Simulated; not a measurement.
# V_F (site 1) in YF3 (Pnma), charge +1, part 2 of 2

One charge state (+1) of a vacancy in YF3 (Pnma), run in a cell of 64 host atoms with 1 F taken out.

Plane-wave PAW DFT, PBEsol; relaxation and single points of a defect supercell at fixed charge in a uniform background.

So far: Starting point; Relaxation, PBEsol.

**3. Single point**

Level of this step: plane-wave PAW DFT, PBEsol; single point of a charged defect supercell on the structure relaxed with PBEsol.

Defect states can disperse in a cell of this size, so the energy is taken again at a 2×2×2 shifted mesh, on the relaxed structure. This run also reports how far each state near the gap is spread.

The sampling is now a 2×2×2 shifted mesh.

The input, qp1.point/input.yaml:

```yaml
crystal:
  checkpoint: "../qp1.relax.run"
  host: checkpoint
total_charge: 1
basis:
  ecutwfc: 420
  xc_grid: 2
hamiltonian:
  xc: pbesol
kpoints:
  mp_grid: { grid: [2, 2, 2], shift: [0.5, 0.5, 0.5] }
scf:
  occupations: { method: fermi_dirac, width: 0.01 }
  max_iter: 80
output:
  forces: true
  eigenvalues: true
  charged_corrections:
    epsilon: [2.82, 2.74, 2.68]
    static_epsilon: [10.04, 9.91, 15.72]
    defect_position: [0.363448, 0.386552, 0.544726]
  eigenstates: { localisation: true }
  populations: true
  band_densities: [{ bands: [v1, v1] }, { bands: [c1, c1] }]
  write_density: true
  write_potential: true
  volumetric_format: npy
  elf: true
checkpoint:
  read: "../qp1.relax.run"
  write: "../qp1.point.run"
  compress: false
  write_wavefunctions: false
  write_every: 100000
```

Started as:

```
$ dft run input.yaml --threads 4 --pin off --max-ram 7536MiB --backend cpu --events-out ev --progress --plain --runs-dir out
```

Numbers of over 12 decimals in the logs are rounded to 6 here.

The log of the run:

```text
[...]
crystal.checkpoint: the structure is that of <dir>, a `relax` run, at its step 5: its result, under pbesol at a charge of 1 e; 63 atoms read, 0 with a starting moment; crystal.structure_sha256 for this input is
[...]
Crystal: 63 atoms, lattice volume = 756.720 Å³
Basis set: ecut = 420 eV, 14795 PW (Γ), exchange–correlation on 128×128×120 points (8 copies of the dense FFT grid, shifted against one another)
Bands: 315, of which v1, the nominal top of the filled ones, is band 252 counted from 1 (251 counted from 0)
Symmetry: 1 space group operations
[...]
k-points: 4 of 8 (time reversal used)
[...]
Stability of the state it starts from, as read at its close in the unpolarized treatment: not read negative (Ritz values of 1 − χ₀K, real part plus size of imaginary part, from 1.1 to 1.6, by its mixing steps under no symmetry)
[...]
iter 1 solved again at ethr=3.67e-8 eV; its pass at ethr=3.10e-3 eV (dr2=1.85e-4 eV) is discarded
[...]
SCF iter   3: F=-98481.443180 eV  HF=-98481.443180 eV  |F-HF|=1.02e-8  |Δ(HF+E_count)|=   4.47e-7  Δρ=3.37e-6  dr2=3.77e-8  ethr=1.98e-11  ⟨swp⟩=8.2  Hψ=7154  notcnv=0
SCF 1 converged in 3 iterations: F = -98481.443180 eV  dr2 = 3.77e-8
[...]
SCF converged after 3 iterations
Free energy (F): -98481.443180 eV
[...]
Internal energy: -98481.443180 eV  (E = F + TS)
E sigma→0 (E₀):  -98481.443180 eV
Fermi energy:    8.815391 eV
[...]
--- Forces (eV/Å), atoms counted from 1 ---
  atom   1  Y      0.00461548     0.00019623     0.00044065
  atom   2  Y     -0.00605302     0.00025837     0.00125075
  [... 2 atoms left out ...]
  atom   5  Y     -0.00314788    -0.00060303     0.00363510
  [... 5 atoms left out ...]
  atom  11  F     -0.00017445     0.00047197    -0.00063922
  [... 3 atoms left out ...]
  atom  15  F     -0.00068036    -0.00058785     0.00082970
  [... 12 atoms left out ...]
  atom  28  F     -0.00127380    -0.00022073     0.00010018
  [... 2 atoms left out ...]
  atom  31  F     -0.00172558    -0.00044995     0.00183995
  [... 5 atoms left out ...]
  atom  37  Y     -0.00145274     0.00128627    -0.00269917
  [... 3 atoms left out ...]
  atom  41  F      0.00037845    -0.00024978    -0.00058790
  [... 15 atoms left out ...]
  atom  57  F     -0.00158724     0.00074121    -0.00112647
  [... 4 atoms left out ...]
  atom  62  F     -0.00170684     0.00012225    -0.00117937
  [... 1 atom left out ...]
  max |Σ_I F_I| component: 1.18e-5 eV/Å
[...]
F Makov-Payne    = n/a  (the rows are of the electrons' constant alone; dft place-levels tells what screens the charge)
[...]
--- Band table (eV) ---
[...]
[... further k-points left out ...]
--- Löwdin populations: 63 sites ---
  site symbol       q [e]
     0      Y      9.5861
     1      Y      9.6077
  [... 2 atoms left out ...]
     4      Y      9.6192
  [... 5 atoms left out ...]
    10      F      7.4263
  [... 3 atoms left out ...]
    14      F      7.4341
  [... 12 atoms left out ...]
    27      F      7.4263
  [... 2 atoms left out ...]
    30      F      7.4341
  [... 5 atoms left out ...]
    36      Y      9.5988
  [... 3 atoms left out ...]
    40      F      7.4277
  [... 15 atoms left out ...]
    56      F      7.4278
  [... 4 atoms left out ...]
    61      F      7.4225
  [... 1 atom left out ...]
  spilling = 0.002676 (of n_electrons = 504.000000)
--- Band densities, each state counted as filled ---
  window                                       electrons  max residual (eV)  cut levels
  bands: [v1, v1]                               2.000000            8.3e-10           0
  bands: [c1, c1]                               2.000000             3.8e-4           0
```

Wall time 50 s (4 threads of Arm Neoverse V2, shared host); peak memory 4.2 GiB.

In the SCF lines HF is the Harris–Foulkes energy and dr2 the Hartree energy of the density residual, in eV; the loop may stop once dr2 is under the threshold and the program's other checks hold. Hψ counts applications of the Hamiltonian.

Under PBEsol at a 2×2×2 shifted mesh the largest force component on this structure is 0.01 eV/Å.

From eigenstates.tsv, first k-point; energies on the run's zero. The participation number counts the atoms that a state is spread over, of 63; bands count from 0.

```csv
spin,band,energy (eV),occupation,participation,largest share on,share
both,246,5.366,2.00,27.1,F22,0.08
both,247,5.384,2.00,26.2,F53,0.09
both,248,5.393,2.00,29.3,F14,0.07
both,249,5.423,2.00,24.5,F45,0.08
both,250,5.444,2.00,28.1,F52,0.09
both,251,5.471,2.00,17.5,F53,0.13
both,252,12.139,0.00,9.8,Y37,0.20
both,253,13.207,0.00,5.9,Y5,0.38
both,254,13.411,0.00,14.0,Y37,0.21
both,255,13.505,0.00,18.4,Y3,0.18
both,256,13.564,0.00,19.7,Y33,0.12
```

Under PBEsol at the first k-point of a 2×2×2 shifted mesh, the highest filled state is spread over 18 of 63 atoms, and the lowest empty one, 6.67 eV above it, is spread over 10 of 63 atoms.

Valence electrons by atom (Löwdin), nearest atoms first, with the excess over far atoms of the same element, which can also hold differences between inequivalent host sites (the log counts sites from 0):

| atom | distance from the centre (Å) | electrons | excess |
| --- | --- | --- | --- |
| F31 | 2.34 | 7.434 | 0.010 |
| F15 | 2.34 | 7.434 | 0.010 |
| Y1 | 2.46 | 9.586 | -0.023 |
| Y37 | 2.46 | 9.599 | -0.010 |
| F41 | 2.62 | 7.428 | 0.004 |
| F57 | 2.63 | 7.428 | 0.004 |
| F11 | 2.70 | 7.426 | 0.003 |
| F28 | 2.71 | 7.426 | 0.003 |

Smooth density of the highest filled band in the ab plane at fractional z = 0.545, through the centre, with atoms of Y and F within 0.45 Å of it.

Values in Å⁻³, 13 rows by 16 columns, each cell a mean:
```
0.00 0.00 0.00 0.00 0.00 0.00 0.00 0.00 0.00 0.00 0.00 0.00 0.00 0.03 0.11 0.01
0.00 0.00 0.00 0.00 0.00 0.00 0.00 0.00 0.01 0.01 0.00 0.00 0.02 0.24 0.15 0.01
0.00 0.00 0.00 0.00 0.00 0.00 0.00 0.00 0.00 0.00 0.00 0.00 0.01 0.03 0.01 0.00
0.00 0.00 0.00 0.00 0.00 0.01 0.03 0.00 0.00 0.00 0.00 0.00 0.00 0.00 0.00 0.00
0.00 0.00 0.00 0.00 0.00 0.00 0.01 0.00 0.00 0.00 0.00 0.00 0.00 0.00 0.00 0.00
0.00 0.00 0.00 0.00 0.00 0.00 0.00 0.00 0.00 0.00 0.00 0.00 0.00 0.00 0.00 0.00
0.00 0.00 0.00 0.00 0.00 0.00 0.00 0.00 0.00 0.00 0.00 0.00 0.00 0.00 0.00 0.00
0.02 0.01 0.00 0.00 0.00 0.00 0.00 0.00 0.00 0.00 0.00 0.00 0.00 0.00 0.00 0.00
0.01 0.01 0.00 0.00 0.00 0.00 0.00 0.00 0.00 0.00 0.00 0.00 0.00 0.00 0.00 0.00
0.00 0.00 0.00 0.00 0.00 0.00 0.00 0.00 0.00 0.00 0.00 0.00 0.00 0.00 0.00 0.00
0.00 0.00 0.00 0.00 0.00 0.00 0.00 0.00 0.00 0.00 0.00 0.00 0.00 0.00 0.02 0.00
0.00 0.00 0.00 0.00 0.00 0.00 0.00 0.00 0.00 0.00 0.00 0.00 0.00 0.00 0.00 0.00
0.00 0.00 0.00 0.00 0.00 0.00 0.00 0.00 0.00 0.00 0.00 0.00 0.00 0.00 0.00 0.00
```
Columns run along a (9.3 Å), rows up along b (9.3 Å). Atoms in or near the plane, at fractional coordinates: Y at (0.31, 0.94), Y at (0.81, 0.44), F at (0.36, 0.70), F at (0.86, 0.20), F at (0.86, 0.89), F at (0.05, 0.39), F at (0.55, 0.89).

Smooth density of the lowest empty band in the ab plane at fractional z = 0.545, through the centre, with atoms of Y and F within 0.45 Å of it.

Ten steps, logarithmic in the rise over the least value, from '0' (0.00 Å⁻³) to '9' (0.13 Å⁻³), each cell a mean:
```
00000001110000000000000000
00000000100000100000000000
00000000110000100000000000
00000001110000000000000000
00000001221000000000000000
00000001341000000000000000
00001110351000000000000000
00013321144100000000000000
00135530121000000000000000
01356334443211000000000000
02453688765432100000000000
01324899987643100000000000
10115899988764200011110011
43215789998865300012111112
44414678998876300001000112
02303567888876410000000000
00002456788876410000000000
00001345667665310000000000
00000123445543210000001000
00000000112221100000001000
00000000000000000000000000
00000000000000000000000000
00000001110000000000000000
00000001210000000000000000
```
Columns run along a (9.3 Å), rows up along b (9.3 Å). Atoms in or near the plane, at fractional coordinates: Y at (0.31, 0.94), Y at (0.81, 0.44), F at (0.36, 0.70), F at (0.86, 0.20), F at (0.86, 0.89), F at (0.05, 0.39), F at (0.55, 0.89).

ELF in the ab plane at fractional z = 0.545, through the centre, with atoms of Y and F within 0.45 Å of it. It is the smooth field of the valence electrons, not physical close to the nuclei.

Ten even steps from '_' (0.00) to '@' (0.86), each cell a mean:
```
__________==@@%%##@@%%..--##%%**::::--::::##%%%%++..
__________==@@%%**@@%%::**@@%%@@**..__..##@@%%@@%%--
__________..##@@@@@@**::##%%**%%%%--__::%%%%**##@@==
____::----__..==++==....**%%%%@@##--__..##@@%%@@%%--
__..==++++..__..------....++####==..____--**####++..
____::----....++%%@@%%++..__....__________......____
____________::##%%##%%%%--______....________________
____________..##%%##%%%%--__..--++++::________..----
..____::++==::--##@@%%##::__::**%%##--________::++++
..__..**%%%%++..::++++::____::**####--________::====
____..**@@@@##::______________::==--....----::__....
..::..::**##**::____________________::##@@@@%%--____
##%%**--..::..______________________==@@%%##@@##..--
@@%%@@##::__________________________==@@%%**@@##::**
%%**%%%%==__________________________::##@@@@@@++..##
%%%%@@%%--__________________..::--::__::++**==..__++
++##**==..__________________::==++==..__..------....
__....______________________..--==--....++%%@@%%++..
______....____________....______..____..##%%##%%%%--
__..--++==..________..----..__________..**@@##%%%%==
__::**%%##--________..==++::____::++**--::##%%%%##::
__::**%%##--________..====::__..**@@@@%%::..====::__
__..::==--....--==::__....____..##@@@@@@==__________
__________..##@@@@@@==____......==%%@@##::..::::____
```
Columns run along a (9.3 Å), rows up along b (9.3 Å). Atoms in or near the plane, at fractional coordinates: Y at (0.31, 0.94), Y at (0.81, 0.44), F at (0.36, 0.70), F at (0.86, 0.20), F at (0.86, 0.89), F at (0.05, 0.39), F at (0.55, 0.89).

From the caveats of place-levels on the PBEsol run of this state at a 2×2×2 shifted mesh, each cut to its opening words:

- charge +1: its displacements don't fall off away from the defect: farther atoms stand 0.042 Å off the host's places

**4. Results**

```json
{"charge": "+1", "total moment": "none, the run has no spin polarisation", "energy gained in the first finished relaxation of this state as set up": "1.68 eV, from the randomly displaced start", "largest displacement from the ideal sites": "0.25 Å", "atoms nearest to the centre": "F 2.34, F 2.34, Y 2.46, Y 2.46, F 2.62, F 2.63 Å", "correction by place-levels, image charge and alignment (PBEsol)": "0.03 eV", "highest filled state at the first k-point": "spread over 18 of 63 atoms", "lowest empty state at the first k-point": "6.67 eV above it, spread over 10 of 63 atoms"}
```

**Reading.** At charge +1 the cell relaxes by 1.68 eV from its start (a figure that depends in part on that start) in its first finished relaxation; after the last one (PBEsol) atoms stand up to 0.25 Å from the ideal sites; at the first k-point the highest filled state is spread over 18 of 63 atoms and the lowest empty one lies 6.67 eV above it. place-levels (PBEsol) holds charge +1 at 0 μB, and puts (+1/0) at 5.81 eV above the valence top, with a gap of 7.89 eV. The energy fell by 1.675 eV from the randomly displaced start; against the sites as typed, F31 ends farthest off, by 0.25 Å, once the mean shift is taken out. Against a neutral run at the same places, place-levels reads the difference in charge as narrow (1.30 Å where it is widest against the cell, wide from 1.51 Å); the carrier so read can be that of either run. Limits: the images are only 8.7 Å apart; PBEsol makes the gap too small and tends to spread out bound carriers.

[Logs are printed without paths, hosts, clocks, repeated set-up lines and the standing remarks that a program may print on its own settings, such as how far it seeks lower states.]

[Hosts, paths, dates, database ids (printed as entryN), source tags and the programs' standing remarks are cut or masked in the printed files.]

[A defect's name tells the site on which it was built; relaxed atoms can leave that site.]

[For some hosts the program warned that the k-mesh of the response run may be too coarse for force constants and the static dielectric constant; such warnings are not shown here.]
